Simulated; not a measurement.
# EPR parameters of Gd³⁺ in scheelite CaWO4

Wanted: g, the zero-field splitting and the hyperfine couplings of Gd³⁺ in scheelite CaWO4. Measured values stand at the end.

Program: an electronic-structure code. Level of theory: DFT, PBE+U, plane-wave PAW, PAW set soft_2, collinear spin, scalar-relativistic. Results are calculated unless marked as measured.

This is a report of a sequence of runs, with most program output left out.

## Step 1: The structure

The cell holds 24 atoms: 1 Gd, 4 W, 3 Ca and 16 O. Its edges and angles: a = 5.243 Å, b = 5.243 Å, c = 11.374 Å, α = 90.0°, β = 90.0°, γ = 90.0°. It derives from CaWO4. Nearest the centre at fractional (0.000, 0.000, 0.500): Gd1 at 0.00 Å, O10 at 2.44 Å, O13 at 2.44 Å, O23 at 2.44 Å, O20 at 2.44 Å, O17 at 2.48 Å, O12 at 2.48 Å, O15 at 2.48 Å. The cell carries charge +1.

## Step 2: Relaxation

The centre doesn't fit the host's site exactly, and g and the couplings hang on its bond lengths, so the atoms are relaxed first in the fixed host cell.

input.yaml

```yaml
crystal:
  lattice:
    - [0.0, 5.2429, 0.0]
    - [-5.2429, 0.0, 0.0]
    - [0.0, 0.0, 11.3737]
  atoms:
    - { symbol: Gd, position: [0.0, 0.0, 0.5], spin: 7.0 }
    - { symbol: W, position: [0.0, 0.0, 0.0] }
    - { symbol: W, position: [0.5, 0.5, 0.5] }
    - { symbol: W, position: [0.5, 0.0, 0.25] }
    - { symbol: W, position: [0.0, 0.5, 0.75] }
    - { symbol: Ca, position: [0.5, 0.5, 0.0] }
    - { symbol: Ca, position: [0.0, 0.5, 0.25] }
    - { symbol: Ca, position: [0.5, 0.0, 0.75] }
    - { symbol: O, position: [0.6507, 0.7586, 0.1644] }
    - { symbol: O, position: [0.1507, 0.2586, 0.6644] }
    - { symbol: O, position: [0.7586, 0.8493, 0.9144] }
    - { symbol: O, position: [0.2586, 0.3493, 0.4144] }
    - { symbol: O, position: [0.8493, 0.7414, 0.6644] }
    - { symbol: O, position: [0.3493, 0.2414, 0.1644] }
    - { symbol: O, position: [0.7414, 0.6507, 0.4144] }
    - { symbol: O, position: [0.2414, 0.1507, 0.9144] }
    - { symbol: O, position: [0.3493, 0.7414, 0.5856] }
    - { symbol: O, position: [0.8493, 0.2414, 0.0856] }
    - { symbol: O, position: [0.2414, 0.6507, 0.8356] }
    - { symbol: O, position: [0.7414, 0.1507, 0.3356] }
    - { symbol: O, position: [0.1507, 0.7586, 0.0856] }
    - { symbol: O, position: [0.6507, 0.2586, 0.5856] }
    - { symbol: O, position: [0.2586, 0.8493, 0.3356] }
    - { symbol: O, position: [0.7586, 0.3493, 0.8356] }
magnetization:
  spin_polarized: true
total_charge: 1
kpoints:
  mp_grid: { grid: [2, 2, 1] }
scf:
  lower_state_search: "off"
  occupations: { method: fermi_dirac, width: 0.01 }
hamiltonian:
  xc: pbe
  hubbard: [{ species: Gd, l: f, u_eff: 8 }]
output:
  efg:
    contact_densities: true
    quadrupole_moments_barn: { Gd: 1.35, Ca: -0.0408, O: -0.02558 }
  forces: true
relax:
  f_tol: 0.03
  max_steps: 40
```

Run with:

```console
dft run input.yaml --threads 8 --pin off --max-ram 16384MiB --backend cpu --events-out ev --progress --plain --runs-dir out
```

It took 14 s on 8 threads of Arm Neoverse V2, shared host; peak memory 1.4 GiB; 88 s of CPU time.

Step by step:

| step | energy less that of the first step (eV) | largest force component (eV/Å) |
| --- | --- | --- |
| 1 | 0.0000 | 2.1297 |
| 2 | -0.2491 | 0.4030 |
| 3 | -0.3226 | 0.1321 |
| 4 | -0.3266 | 0.0586 |
| 5 | -0.3273 | 0.0132 |

Forces are held to the 4 operations that the run works with; a distortion that breaks them can't arise in this run.

The atoms that moved most (Å):

| atom | dx | dy | dz | length |
| --- | --- | --- | --- | --- |
| Ca8 | 0.000 | 0.000 | 0.068 | 0.068 |
| Ca7 | 0.000 | 0.000 | -0.068 | 0.068 |
| O13 | -0.012 | -0.011 | -0.049 | 0.052 |
| O10 | 0.012 | 0.011 | -0.049 | 0.052 |
| O23 | 0.011 | -0.012 | 0.049 | 0.052 |
| O20 | -0.011 | 0.012 | 0.049 | 0.052 |
| O22 | 0.025 | 0.023 | -0.014 | 0.037 |
| O17 | -0.025 | -0.023 | -0.014 | 0.037 |

The relaxation ends 14 meV an atom lower, with a largest force component of 0.013 eV/Å.

## Step 3: The main run

One collinear run gives the spin density, also at the nuclei; a second pass then couples the two spin channels by spin-orbit coupling for several directions of the moment, which gives orbital moments and direction energies. U = 8 eV on Gd is meant to offset the tendency of semilocal functionals to spread the spin.

input.yaml

```yaml
crystal:
  lattice:
    - [0.0, 5.2429, 0.0]
    - [-5.2429, 0.0, 0.0]
    - [0.0, 0.0, 11.3737]
  atoms:
    - { symbol: Gd, position: [0.0, 0.0, 0.5], spin: 6.9 }
    - { symbol: W, position: [0.0, 0.0, 0.0] }
    - { symbol: W, position: [0.5, 0.5, 0.5] }
    - { symbol: W, position: [0.5, 0.0, 0.2508619954] }
    - { symbol: W, position: [0.0, 0.5, 0.7491380046] }
    - { symbol: Ca, position: [0.5, 0.5, 0.0] }
    - { symbol: Ca, position: [0.0, 0.5, 0.2439907303] }
    - { symbol: Ca, position: [0.5, 0.0, 0.7560092697] }
    - { symbol: O, position: [0.6518341072, 0.7568198669, 0.1661039694] }
    - { symbol: O, position: [0.1528571047, 0.256231925, 0.6601182364] }
    - { symbol: O, position: [0.7597292096, 0.843927807, 0.9129961003] }
    - { symbol: O, position: [0.2538684271, 0.3449126423, 0.4156369762] }
    - { symbol: O, position: [0.8471428953, 0.743768075, 0.6601182364] }
    - { symbol: O, position: [0.3481658928, 0.2431801331, 0.1661039694] }
    - { symbol: O, position: [0.7461315729, 0.6550873577, 0.4156369762] }
    - { symbol: O, position: [0.2402707904, 0.156072193, 0.9129961003] }
    - { symbol: O, position: [0.3449126423, 0.7461315729, 0.5843630238] }
    - { symbol: O, position: [0.843927807, 0.2402707904, 0.0870038997] }
    - { symbol: O, position: [0.2431801331, 0.6518341072, 0.8338960306] }
    - { symbol: O, position: [0.743768075, 0.1528571047, 0.3398817636] }
    - { symbol: O, position: [0.156072193, 0.7597292096, 0.0870038997] }
    - { symbol: O, position: [0.6550873577, 0.2538684271, 0.5843630238] }
    - { symbol: O, position: [0.256231925, 0.8471428953, 0.3398817636] }
    - { symbol: O, position: [0.7568198669, 0.3481658928, 0.8338960306] }
magnetization:
  spin_polarized: true
total_charge: 1
kpoints:
  mp_grid: { grid: [3, 3, 2] }
scf:
  lower_state_search: "off"
  occupations: { method: fermi_dirac, width: 0.01 }
hamiltonian:
  xc: pbe
  hubbard: [{ species: Gd, l: f, u_eff: 8 }]
output:
  efg:
    contact_densities: true
    quadrupole_moments_barn: { Gd: 1.35, Ca: -0.0408, O: -0.02558 }
  forces: true
  eigenstates:
    nscf_kmesh: { grid: [3, 3, 2] }
    top_band: c116
    magnetocrystalline_anisotropy:
      directions: [[1, 0, 0], [0, 1, 0], [0, 0, 1], [1, 1, 0], [1, 0, 1], [0, 1, 1]]
# [... lines on directions and stored grids left out ...]
```

It took 83 s on 8 threads; peak memory 3.7 GiB; 11 min of CPU time.

The cell carries 7.00 μB, S = 7/2. Gd (atom 1) has 8 O at 2.40 to 2.44 Å round it and 6.90 μB in its sphere.

Energies and orbital moments by direction:

| direction | energy (meV) | orbital moment (μB) | on atom 1 (μB) |
| --- | --- | --- | --- |
| [1 0 0] | 0.0000 | 0.0179 | 0.0183 |
| [0 1 0] | 0.0000 | 0.0179 | 0.0183 |
| [0 0 1] | -0.1738 | 0.0181 | 0.0185 |
| [1 1 0] | 0.0015 | 0.0179 | 0.0183 |
| [1 0 1] | -0.0850 | 0.0180 | 0.0184 |
| [0 1 1] | -0.0850 | 0.0180 | 0.0184 |

With g(n) = 2.0023 + L(n)/S, L and S summed over the cell's ions (S = 7/2), fitted to a symmetric tensor and averaged over the point group, the principal values are:

g = 2.0075, isotropic.

The direction energies differ by no more than the pass's own estimate of its error, or it warns of them, so no D is read from them.

Contact couplings, A_iso = (4μ₀/3h) μB g_N μN ρ_s(0)/2S:

| atom | nucleus | atoms with this value | A_iso (MHz) |
| --- | --- | --- | --- |
| 1 | ¹⁵⁷Gd | 1 | -23.9 |
| 10 | ¹⁷O | 4 | 0.6 |
| 12 | ¹⁷O | 4 | 0.4 |
| 3 | ¹⁸³W | 3 | -0.2 |
| 2 | ¹⁸³W | 1 | 0.0 |
| 9 | ¹⁷O | 8 | 0.0 |
| 6 | ⁴³Ca | 3 | 0.0 |

The cell carries a net spin moment of 7.00 μB and an absolute one of 7.11 μB.

## Step 4: The ladder

No level is known beforehand to be right for these quantities, so the functional, U and numerical settings are varied. All functionals run on PAW datasets made for PBE.

Times are on 8 threads of Arm Neoverse V2, shared host.

| run | mesh | time | moment (μB) | g₁ | g₂ | g₃ | A_iso ¹⁵⁷Gd (MHz) | A_iso ¹⁷O (MHz) | A_iso ¹⁷O (MHz) |
| --- | --- | --- | --- | --- | --- | --- | --- | --- | --- |
| PBE+U Gd 8 eV | 3×3×2 | 83 s | 7.00 | 2.0074 | 2.0074 | 2.0075 | -23.9 | 0.6 | 0.4 |
| PBE+U Gd 8 eV, smaller cell | 3×3×3 | 32 s | 7.00 | 2.0073 | 2.0074 | 2.0074 | -23.8 | - | - |
| LDA+U Gd 8 eV | 3×3×2 | 52 s | 7.00 | 2.0081 | 2.0081 | 2.0081 | -3.4 | 0.7 | 0.5 |
| PBE+U Gd 6 eV | 3×3×2 | 84 s | 7.00 | 2.0076 | 2.0076 | 2.0077 | -24.0 | 0.6 | 0.4 |
| r2SCAN | 3×3×2 | 77 s | 7.00 | 2.0053 | 2.0053 | 2.0054 | -93.6 | 0.7 | 0.5 |
| PBE+U Gd 8 eV, coarser mesh | 2×2×1 | 57 s | 7.00 | 2.0074 | 2.0074 | 2.0075 | -23.9 | 0.6 | 0.4 |
| PBE+U Gd 8 eV, finer mesh | 4×4×2 | 1.9 min | 7.00 | 2.0075 | 2.0075 | 2.0075 | -23.9 | 0.6 | 0.4 |
| PBE+U Gd 8 eV, cutoff 750 eV | 3×3×2 | 2.1 min | 7.00 | 2.0074 | 2.0074 | 2.0075 | -23.9 | 0.6 | 0.4 |
| PBEsol+U Gd 8 eV | 3×3×2 | 81 s | 7.00 | 2.0076 | 2.0076 | 2.0076 | -19.6 | 0.7 | 0.5 |
| HSE06 | 2×2×1 | 56 s | 7.00 | - | - | - | -15.0 | 0.5 | 0.3 |

## Step 5: A poor choice and what it does

One setting is now spoilt on purpose, to see whether the program objects and how far the results move.

input.yaml

```yaml
crystal:
  lattice:
    - [0.0, 5.2429, 0.0]
    - [-5.2429, 0.0, 0.0]
    - [0.0, 0.0, 11.3737]
  atoms:
    - { symbol: Gd, position: [0.0, 0.0, 0.5], spin: 7.0 }
    - { symbol: W, position: [0.0, 0.0, 0.0] }
    - { symbol: W, position: [0.5, 0.5, 0.5] }
    - { symbol: W, position: [0.5, 0.0, 0.25] }
    - { symbol: W, position: [0.0, 0.5, 0.75] }
    - { symbol: Ca, position: [0.5, 0.5, 0.0] }
    - { symbol: Ca, position: [0.0, 0.5, 0.25] }
    - { symbol: Ca, position: [0.5, 0.0, 0.75] }
    - { symbol: O, position: [0.6507, 0.7586, 0.1644] }
    - { symbol: O, position: [0.1507, 0.2586, 0.6644] }
    - { symbol: O, position: [0.7586, 0.8493, 0.9144] }
    - { symbol: O, position: [0.2586, 0.3493, 0.4144] }
    - { symbol: O, position: [0.8493, 0.7414, 0.6644] }
    - { symbol: O, position: [0.3493, 0.2414, 0.1644] }
    - { symbol: O, position: [0.7414, 0.6507, 0.4144] }
    - { symbol: O, position: [0.2414, 0.1507, 0.9144] }
    - { symbol: O, position: [0.3493, 0.7414, 0.5856] }
    - { symbol: O, position: [0.8493, 0.2414, 0.0856] }
    - { symbol: O, position: [0.2414, 0.6507, 0.8356] }
    - { symbol: O, position: [0.7414, 0.1507, 0.3356] }
    - { symbol: O, position: [0.1507, 0.7586, 0.0856] }
    - { symbol: O, position: [0.6507, 0.2586, 0.5856] }
    - { symbol: O, position: [0.2586, 0.8493, 0.3356] }
    - { symbol: O, position: [0.7586, 0.3493, 0.8356] }
magnetization:
  spin_polarized: true
total_charge: 1
kpoints:
  mp_grid: { grid: [3, 3, 2] }
scf:
  lower_state_search: "off"
  occupations: { method: fermi_dirac, width: 0.01 }
hamiltonian:
  xc: pbe
  hubbard: [{ species: Gd, l: f, u_eff: 8 }]
output:
  efg:
    contact_densities: true
    quadrupole_moments_barn: { Gd: 1.35, Ca: -0.0408, O: -0.02558 }
  forces: true
  eigenstates:
    nscf_kmesh: { grid: [3, 3, 2] }
    top_band: c116
    magnetocrystalline_anisotropy:
      directions: [[1, 0, 0], [0, 1, 0], [0, 0, 1], [1, 1, 0], [1, 0, 1], [0, 1, 1]]
```

Run time: 79 s. Hardware: 8 threads; peak memory 3.6 GiB.

The run ends with a warning (anisotropy in doubt, gradients without spin orbit), and it is unsound (the atoms round the centre were not relaxed): g averages 2.0074 against 2.0075 and A_iso on Gd (atom 1) is -24.1 MHz against -23.9. The fix: relax the neighbours first.

## Step 6: Against experiment

| quantity | measured | calculated | run | agreement |
| --- | --- | --- | --- | --- |
| mean of the principal g values | 1.991 at 40 K [1] | 2.007 | PBE+U Gd 8 eV | off by +0.016 |
| isotropic hyperfine coupling of 157Gd, magnitude | 16.28 MHz [2] | 23.9 MHz | PBE+U Gd 8 eV | +47 % |

[1] pulsed EPR (9.633 GHz); “Experimental protection of quantum coherence by using a phase-tunable   image drive” (2020; arxiv:2001.02417), quoting earlier work. [2] EPR; “Coherent spin dynamics in gadolinium-doped CaWO4 crystal” (2016; arxiv:1610.04737), quoting earlier work.

## Step 7: What came out

```
spin                : S = 7/2 on Gd (as for Gd³⁺ f⁷), 8 O at 2.40 to 2.44 Å
g                   : 2.0075 (isotropic)
A_iso on Gd, atom 1 : -23.9 MHz (¹⁵⁷Gd), unsettled: -93.6 to -3.4 over the runs
A_iso on O, atom 10 : 0.6 MHz (¹⁷O)
A_iso on O, atom 12 : 0.4 MHz (¹⁷O)
A_iso on W, atom 3  : -0.2 MHz (¹⁸³W), unsettled: -0.2 to 0.1 over the runs
```

What this shows: Gd³⁺ in scheelite CaWO4 has S = 7/2 and g = 2.0075 (isotropic) (PBE+U Gd 8 eV); the run puts the contact coupling on Gd at -24 MHz. Against experiment the mean of the principal g values is off by +0.016. The isotropic hyperfine coupling of 157Gd, magnitude is 23.9 MHz against a measured 16.28 MHz (+47 %). The mean g shift is +0.005 at U = 6 eV and +0.005 at U = 8 eV. The changes tried in cell size, mesh and cutoff move g by 0.0001 at most. Over the levels the principal g values move by up to 0.0028. The hybrid run has a coarser mesh, so its couplings may mix the effects of exchange and sampling. Orbital moments are counted in the atomic spheres alone. For f ions these runs fail in part: the g shift comes out with the sign opposite to experiment, and the anisotropy energies are unsure. Contact couplings are scalar-relativistic, without spin-orbit terms, which matters on the heavy nuclei. One centre in a small periodic cell, at rest at 0 K, its charge balanced by a uniform background.

Not shown: 1 run that was refused and 1 run that ended in an error.

[Logs are printed without paths, hosts, clocks, repeated set-up lines and the standing remarks that a program may print on its own settings, such as how far it seeks lower states.]

[Hosts, paths, dates, database ids (printed as entryN), source tags and the programs' standing remarks are cut or masked in the printed files.]
